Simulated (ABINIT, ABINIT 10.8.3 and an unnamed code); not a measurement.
## Do two plane-wave codes agree on CdBr2 (P6_3mc)?

Wanted: a cross-check of GW on CdBr2 (P6_3mc) between programs and kinds of potentials.

Main program and level: ABINIT 10.8.3 and the unnamed code; LDA and many-body steps on it, plane waves.

The database entry behind the starting cell has ideal inner coordinates that were not refined, so it need not match the best structure at ambient conditions.

## (1) Starting point

The structure is hexagonal, space group P6_3mc (No. 186). Conventional cell: a = 3.985 Å, b = 3.985 Å, c = 12.561 Å, α = 90.00°, β = 90.00°, γ = 120.00°. Nearest to Cd lie 6 Br at 2.79 Å. Nearest to Br lie 3 Cd at 2.79 Å. Nearest to Br lie 3 Cd at 2.79 Å. Farther neighbours and most contacts between anions are not listed.

Coordinates:

```cif
data_structure
_symmetry_space_group_name_H-M 'P 1'
_symmetry_Int_Tables_number 1
_cell_length_a 3.9850
_cell_length_b 3.9850
_cell_length_c 12.5610
_cell_angle_alpha 90.000
_cell_angle_beta 90.000
_cell_angle_gamma 120.000
_cell_volume 172.75
loop_
_atom_site_label
_atom_site_type_symbol
_atom_site_fract_x
_atom_site_fract_y
_atom_site_fract_z
_atom_site_occupancy
Cd1 Cd 0.33333 0.66667 0.37500 1
Cd2 Cd 0.66667 0.33333 0.87500 1
Br3 Br 0.33333 0.66667 0.00000 1
Br4 Br 0.66667 0.33333 0.50000 1
Br5 Br 0.00000 0.00000 0.25000 1
Br6 Br 0.00000 0.00000 0.75000 1
```

The cell and positions come from the Crystallography Open Database and are kept as given unless a step says otherwise.

## (2) Empty states on the mesh, 3×3×1 mesh, 477 bands

This step: ABINIT 10.8.3; DFT, LDA, plane waves, norm-conserving pseudopotentials.

The sums over transitions need many empty states on a uniform mesh; this step solves for them.

Contents of run.abi:

```
acell 3*1.0 Angstrom
rprim 
  3.985000000011 -0.000000000003 0.000000000000
  -1.992500000003 3.451111234092 0.000000000000
  0.000000000000 0.000000000000 12.561000000000
ntypat 2
znucl 48 35
natom 6
typat 1 1 2 2 2 2
xred 
  0.333333333333 0.666666666667 0.375000000000
  0.666666666667 0.333333333333 0.875000000000
  0.333333333333 0.666666666667 0.000000000000
  0.666666666667 0.333333333333 0.500000000000
  0.000000000000 0.000000000000 0.250000000000
  0.000000000000 0.000000000000 0.750000000000
pp_dirpath "pseudos"
pseudos "Cd.upf, Br.upf"
ecut 47
ngkpt 3 3 1
nshiftk 1
shiftk 0 0 0
kptopt 1
chksymbreak 0
iscf -2
irdden 1
istwfk *1
nband 477
nbdbuf 42
tolwfr 1e-09
nstep 60
prtvol 0
indata_prefix "in"
outdata_prefix "out"
tmpdata_prefix "tmp"
```

Command:

```
> OMP_NUM_THREADS=1 mpirun -n 3 abinit run.abi > log
```

Numbers of over 12 decimals in the logs are rounded to 6 here.

The program printed:

```text
.Version 10.8.3 of ABINIT. v10.8.2 released Aug 2026.

 Symmetries : space group P6_3 m c (#186); Bravais hP (primitive hexag.)
[... echo of the input left out ...]
== DATASET  1 ==================================================================
-   mpi_nproc: 3, omp_nthreads: 1 (-1 if OMP is not activated)

--- !DatasetInfo
iteration_state: {dtset: 1, }
dimensions: {natom: 6, nkpt: 3, mband: 477, nsppol: 1, nspinor: 1, nspden: 1, mpw: 18043, }
cutoff_energies: {ecut:  47.0, pawecutdg:  -1.0, }
[...]
3.72699    3.72782    3.72782    3.72877    3.74312    3.76372    3.76372    3.76690
   3.76926    3.79569    3.79572    3.80152    3.80166    3.80828    3.80839    3.85013
   3.85442    3.85546    3.85706    3.86139    3.86236
 prteigrs : prtvol=0 or 1, do not print more k-points.

== END DATASET(S) ==============================================================
================================================================================

 -outvars: echo values of variables after computation  --------
            nband         477
             nkpt           3
          spgroup         186
 [... the other variables as echoed above ...]

 Calculation completed.
```

Wall time 22 min (3 MPI ranks of Intel Xeon Platinum 8559C (Emerald Rapids), shared host); peak memory 0.85 GiB; 65 min of CPU time.

This step gave:

```yaml
gap: 2.527 eV
k_of_the_valence_top: 0, 0, 0
k_of_the_conduction_bottom: 0, 0, 0
least_direct_gap: 2.527 eV
k_points_computed: 3
lowest_point_of_the_top_converged_band_above_the_valence_top: 96.0176 eV
```

On this mesh the gap is 2.527 eV.

The density comes from a self-consistent run that is not shown.

## (3) Screening, 3×3×1 mesh, 197 bands, screening to 141.5 eV

The RPA dielectric matrix is built and inverted for each q.

This step: RPA screening on LDA, plane waves, norm-conserving pseudopotentials.

run.abi: that of step 2 with these lines changed.

```diff
@@ -24,10 +24,11 @@
 chksymbreak 0
-iscf -2
-irdden 1
 istwfk *1
-nband 477
-nbdbuf 42
-tolwfr 1e-09
-nstep 60
-prtvol 0
+occopt 1
+irdwfk 1
+optdriver 3
+nband 197
+ecuteps 5.2
+inclvkb 2
+awtr 1
+symchi 1
 indata_prefix "in"
```

Command:

```
> OMP_NUM_THREADS=1 mpirun -n 4 abinit run.abi > log
```

The program printed:

```text
.Version 10.8.3 of ABINIT. v10.8.2 released Aug 2026.

 Symmetries : space group P6_3 m c (#186); Bravais hP (primitive hexag.)
[... echo of the input left out ...]
== DATASET  1 ==================================================================
-   mpi_nproc: 4, omp_nthreads: 1 (-1 if OMP is not activated)

--- !DatasetInfo
iteration_state: {dtset: 1, }
dimensions: {natom: 6, nkpt: 3, mband: 197, nsppol: 1, nspinor: 1, nspden: 1, mpw: 18043, }
cutoff_energies: {ecut:  47.0, pawecutdg:  -1.0, }
electrons: {nelect:   6.80000000E+01, charge:   0.00000000E+00, occopt:   1.00000000E+00, tsmear:   1.00000000E-02, }

 SCREENING: Calculation of the susceptibility and dielectric matrices

 Based on a program developped by R.W. Godby, V. Olevano, G. Onida, and L. Reining.
 Incorporated in ABINIT by V. Olevano, G.-M. Rignanese, and M. Torrent.
.Using double precision arithmetic ; gwpc =  8

[... cell and pseudopotentials left out ...]
--------------------------------------------------------------------------------

 ==== K-mesh for the wavefunctions ====
 Number of points in the irreducible wedge :     3
[... list of points left out ...]
 Together with 12 symmetry operations and time-reversal symmetry
 yields     9 points in the full Brillouin Zone.

 ==== Q-mesh for the screening function ====
 Number of points in the irreducible wedge :     3
[... list of points left out ...]
 Together with 12 symmetry operations and time-reversal symmetry
 yields     9 points in the full Brillouin Zone.

 setmesh: FFT mesh size selected  =    27x   27x  100
          total number of points  =        72900

 vcoul_init : cutoff-mode = AUXILIARY_FUNCTION
 q-points for optical limit:   1
     1)      0.000010    0.000020    0.000030

- screening: taking advantage of time-reversal symmetry
- Maximum band index for partially occupied states nbvw = 34
- Remaining bands to be divided among processors   nbcw = 163
- Number of bands treated by each node ~40

 Number of electrons calculated from density =   68.0000; Expected =   68.0000
 average of density, n =  0.058331
 r_s =    1.5996
 omega_plasma =   23.2973 [eV]

 calculating chi0 at frequencies [eV] :
  1    0.000000E+00    0.000000E+00
  2    0.000000E+00    2.329732E+01

--------------------------------------------------------------------------------
  q-point number  1        q = ( 0.000000, 0.000000, 0.000000) [r.l.u.]
--------------------------------------------------------------------------------
[... chi0 elements left out ...]
 For q-point:  0.000010 0.000020 0.000030
  dielectric constant =   5.3720
  dielectric constant without local fields =   6.1075

  Average fulfillment of the sum rule on Im[epsilon] for q-point    1 :     65.73  [%]
[... wings left out ...]
  q-point number  2        q = ( 0.333333, 0.000000, 0.000000) [r.l.u.]
--------------------------------------------------------------------------------
[... chi0 elements left out ...]
  Average fulfillment of the sum rule on Im[epsilon] for q-point    2 :     64.35  [%]

 [... 1 further q-points ...]
```

Elapsed: 2.2 min, on 4 MPI ranks; peak memory 2.1 GiB; 9 min of CPU time.

Numbers from this step:

| Property | Result |
| --- | --- |
| ε∞ with local fields, on this mesh, along the program's q direction | 5.372 |
| the same without local fields | 6.107 |
| plasma frequency | 23.30 eV |
| plane waves in the screening matrix | 649 |

Local fields lower ε∞ by 12 %. On a Γ-centred mesh this coarse the value itself is usually too large, while a short band sum pulls it down.

## (4) ABINIT, norm-conserving, Godby-Needs plasmon pole

The self-energy is evaluated for the states that the input lists, and the levels follow from it, in one-shot runs by the linearised quasiparticle equation.

This step: G0W0 on LDA, plane waves, norm-conserving pseudopotentials.

run.abi: that of step 3 with these lines changed.

```diff
@@ -27,8 +27,15 @@
 irdwfk 1
-optdriver 3
+optdriver 4
 nband 197
+gwcalctyp 0
+ecutsigx 47
+symsigma 1
+nkptgw 1
+kptgw 
+  0.0000000000 0.0000000000 0.0000000000
+bdgw 
+  33 36
 ecuteps 5.2
-inclvkb 2
-awtr 1
-symchi 1
+irdscr 1
+ppmodel 1
 indata_prefix "in"
```

The program printed:

```text
.Version 10.8.3 of ABINIT. v10.8.2 released Aug 2026.

 Symmetries : space group P6_3 m c (#186); Bravais hP (primitive hexag.)
[... echo of the input left out ...]
== DATASET  1 ==================================================================
-   mpi_nproc: 4, omp_nthreads: 1 (-1 if OMP is not activated)

--- !DatasetInfo
iteration_state: {dtset: 1, }
dimensions: {natom: 6, nkpt: 3, mband: 197, nsppol: 1, nspinor: 1, nspden: 1, mpw: 18043, }
cutoff_energies: {ecut:  47.0, pawecutdg:  -1.0, }
electrons: {nelect:   6.80000000E+01, charge:   0.00000000E+00, occopt:   1.00000000E+00, tsmear:   1.00000000E-02, }

 SIGMA: Calculation of the GW corrections

 Based on a program developped by R.W. Godby, V. Olevano, G. Onida, and L. Reining.
 Incorporated in ABINIT by V. Olevano, G.-M. Rignanese, and M. Torrent.
.Using double precision arithmetic ; gwpc =  8

[... cell and pseudopotentials left out ...]
--------------------------------------------------------------------------------

 ==== K-mesh for the wavefunctions ====
 Number of points in the irreducible wedge :     3
[... list of points left out ...]
 Together with 12 symmetry operations and time-reversal symmetry
 yields     9 points in the full Brillouin Zone.

 ==== Q-mesh for screening function ====
 Number of points in the irreducible wedge :     3
[... list of points left out ...]
 Together with 12 symmetry operations and time-reversal symmetry
 yields     9 points in the full Brillouin Zone.

 vcoul_init : cutoff-mode = AUXILIARY_FUNCTION
 q-points for optical limit:   1
     1)      0.000010    0.000020    0.000030
 setmesh: FFT mesh size selected  =    45x   45x  150
          total number of points  =       303750

 Number of electrons calculated from density =   68.0000; Expected =   68.0000
 average of density, n =  0.058331
 r_s =    1.5996
 omega_plasma =   23.2973 [eV]

 === KS Band Gaps ===
  >>>> For spin  1
   Minimum direct gap =   2.5271 [eV], located at k-point      :   0.0000  0.0000  0.0000
   Fundamental gap    =   2.5271 [eV], Top of valence bands at :   0.0000  0.0000  0.0000
                                       Bottom of conduction at :   0.0000  0.0000  0.0000
 SIGMA fundamental parameters:
 PLASMON POLE MODEL  1
 number of plane-waves for SigmaX                18043
 number of plane-waves for SigmaC and W            649
 number of plane-waves for wavefunctions         18043
 number of bands                                   197
 number of independent spin polarizations            1
 number of spinorial components                      1
 number of k-points in IBZ                           3
 number of q-points in IBZ                           3
 number of symmetry operations                      12
 number of k-points in BZ                            9
 number of q-points in BZ                            9
 number of frequencies for dSigma/dE                 9
 frequency step for dSigma/dE [eV]                0.25
 number of omega for Sigma on real axis              0
 max omega for Sigma on real axis  [eV]           0.00
 zcut for avoiding poles [eV]                     0.10

 EPSILON^-1 parameters (SCR file):
 dimension of the eps^-1 matrix on file            649
 dimension of the eps^-1 matrix used               649
 number of plane-waves for wavefunctions         18043
 number of bands                                   197
 number of q-points in IBZ                           3
 number of frequencies                               2
 number of real frequencies                          1
 number of imag frequencies                          1

 matrix elements of self-energy operator (all in [eV])

 Perturbative Calculation

--- !SelfEnergy_ee
iteration_state: {dtset: 1, }
kpoint     : [   0.000,    0.000,    0.000, ]
spin       : 1
KS_gap     :    2.527
QP_gap     :    4.286
Delta_QP_KS:    1.759
data: !SigmaeeData |
     Band     E0 <VxcDFT>   SigX SigC(E0)      Z dSigC/dE  Sig(E)    E-E0       E
       33   1.953 -14.386 -18.109   2.750   0.794  -0.260 -15.158  -0.773   1.180
       34   1.953 -14.386 -18.109   2.750   0.794  -0.260 -15.158  -0.773   1.180
       35   4.480 -11.189  -6.791  -3.199   0.823  -0.215 -10.202   0.987   5.466
       36   5.830 -12.769  -8.237  -3.176   0.813  -0.230 -11.666   1.103   6.933

== END DATASET(S) ==============================================================
================================================================================

 -outvars: echo values of variables after computation  --------
           etotal      0.0000000000E+00
            nband         197
             nkpt           3
          spgroup         186
 [... the other variables as echoed above ...]

 Calculation completed.
```

It took 16 s on 4 MPI ranks; peak memory 1.7 GiB; 63 s of CPU time.

Numbers from this step:

```yaml
g0w0_gap_on_the_points_computed: 4.286 eV
starting_gap_on_the_mesh: 2.527 eV
k_of_the_valence_top: 0, 0, 0
k_of_the_conduction_bottom: 0, 0, 0
z_at_the_valence_top: 0.794
z_at_the_conduction_bottom: 0.823
least_direct_g0w0_gap_on_the_computed_points: 4.286 eV
```

The gap on the mesh goes from 2.53 eV to 4.29 eV, a correction of +1.76 eV.

## (5) Screening, 3×3×1 mesh, 197 bands, screening to 141.5 eV

This step: RPA screening on LDA, plane waves, norm-conserving pseudopotentials.

run.abi: that of step 4 with these lines changed.

```diff
@@ -27,15 +27,14 @@
 irdwfk 1
-optdriver 4
+optdriver 3
 nband 197
-gwcalctyp 0
-ecutsigx 47
-symsigma 1
-nkptgw 1
-kptgw 
-  0.0000000000 0.0000000000 0.0000000000
-bdgw 
-  33 36
 ecuteps 5.2
-irdscr 1
-ppmodel 1
+inclvkb 2
+awtr 1
+symchi 1
+gwcalctyp 2
+nfreqre 16
+freqremax 40 eV
+nfreqim 8
+spmeth 1
+nomegasf 120
 indata_prefix "in"
```

The program printed:

```text
.Version 10.8.3 of ABINIT. v10.8.2 released Aug 2026.

 Symmetries : space group P6_3 m c (#186); Bravais hP (primitive hexag.)
[... echo of the input left out ...]
== DATASET  1 ==================================================================
-   mpi_nproc: 4, omp_nthreads: 1 (-1 if OMP is not activated)

--- !DatasetInfo
iteration_state: {dtset: 1, }
dimensions: {natom: 6, nkpt: 3, mband: 197, nsppol: 1, nspinor: 1, nspden: 1, mpw: 18043, }
cutoff_energies: {ecut:  47.0, pawecutdg:  -1.0, }
electrons: {nelect:   6.80000000E+01, charge:   0.00000000E+00, occopt:   1.00000000E+00, tsmear:   1.00000000E-02, }

 SCREENING: Calculation of the susceptibility and dielectric matrices

 Based on a program developped by R.W. Godby, V. Olevano, G. Onida, and L. Reining.
 Incorporated in ABINIT by V. Olevano, G.-M. Rignanese, and M. Torrent.
.Using double precision arithmetic ; gwpc =  8

[... cell and pseudopotentials left out ...]
--------------------------------------------------------------------------------

 ==== K-mesh for the wavefunctions ====
 Number of points in the irreducible wedge :     3
[... list of points left out ...]
 Together with 12 symmetry operations and time-reversal symmetry
 yields     9 points in the full Brillouin Zone.

 ==== Q-mesh for the screening function ====
 Number of points in the irreducible wedge :     3
[... list of points left out ...]
 Together with 12 symmetry operations and time-reversal symmetry
 yields     9 points in the full Brillouin Zone.

 setmesh: FFT mesh size selected  =    27x   27x  100
          total number of points  =        72900

 vcoul_init : cutoff-mode = AUXILIARY_FUNCTION
 q-points for optical limit:   1
     1)      0.000010    0.000020    0.000030

- screening: taking advantage of time-reversal symmetry
- Maximum band index for partially occupied states nbvw = 34
- Remaining bands to be divided among processors   nbcw = 163
- Number of bands treated by each node ~40

 Number of electrons calculated from density =   68.0000; Expected =   68.0000
 average of density, n =  0.058331
 r_s =    1.5996
 omega_plasma =   23.2973 [eV]

 calculating chi0 at frequencies [eV] :
  1    0.000000E+00    0.000000E+00
  2    2.666667E+00    0.000000E+00
  3    5.333333E+00    0.000000E+00
[...]
23    0.000000E+00    5.933423E+01
 24    0.000000E+00    8.354323E+01

--------------------------------------------------------------------------------
  q-point number  1        q = ( 0.000000, 0.000000, 0.000000) [r.l.u.]
--------------------------------------------------------------------------------
[... chi0 elements left out ...]
  [... further frequencies ...]

 No. of calculated frequencies >  15, stop printing
 For q-point:  0.000010 0.000020 0.000030
  dielectric constant =   5.4886
  dielectric constant without local fields =   6.2411

  Average fulfillment of the sum rule on Im[epsilon] for q-point    1 :     65.74  [%]
[... wings left out ...]
  q-point number  2        q = ( 0.333333, 0.000000, 0.000000) [r.l.u.]
--------------------------------------------------------------------------------
[... chi0 elements left out ...]
  [... further frequencies ...]

 No. of calculated frequencies >  15, stop printing
  Average fulfillment of the sum rule on Im[epsilon] for q-point    2 :     64.36  [%]

 [... 1 further q-points ...]
```

Wall time 3.1 min (4 MPI ranks); peak memory 5 GiB; 12 min of CPU time.

This step gave:

```yaml
eps_infinity_with_local_fields_on_this_mesh_along_the_program_s_q_direction: 5.489
the_same_without_local_fields: 6.241
plasma_frequency: 23.30 eV
plane_waves_in_the_screening_matrix: 649
```

[end of part 1 of 2]

[Paths, hosts, dates, memory and timing lines, banners, echoed tables and standing remarks are left out of the program output.]

[Logs are printed without paths, hosts, clocks, repeated set-up lines and the standing remarks that a program may print on its own settings, such as how far it seeks lower states.]

[Runs of the session that timed out or met a known fault of the program may be left out.]

[Hosts, paths, dates, database ids (printed as entryN), source tags and the programs' standing remarks are cut or masked in the printed files.]

[G0W0 gaps are taken among the corrected bands and points alone; a level outside them can change the order at an edge.]

[Where the unnamed code stands beside ABINIT at settings called matched, ABINIT's density can come from a denser mesh and the files from another edition; pairs whose starting gaps differed by over 0.03 eV were left out, so agreement reads better than it is.]
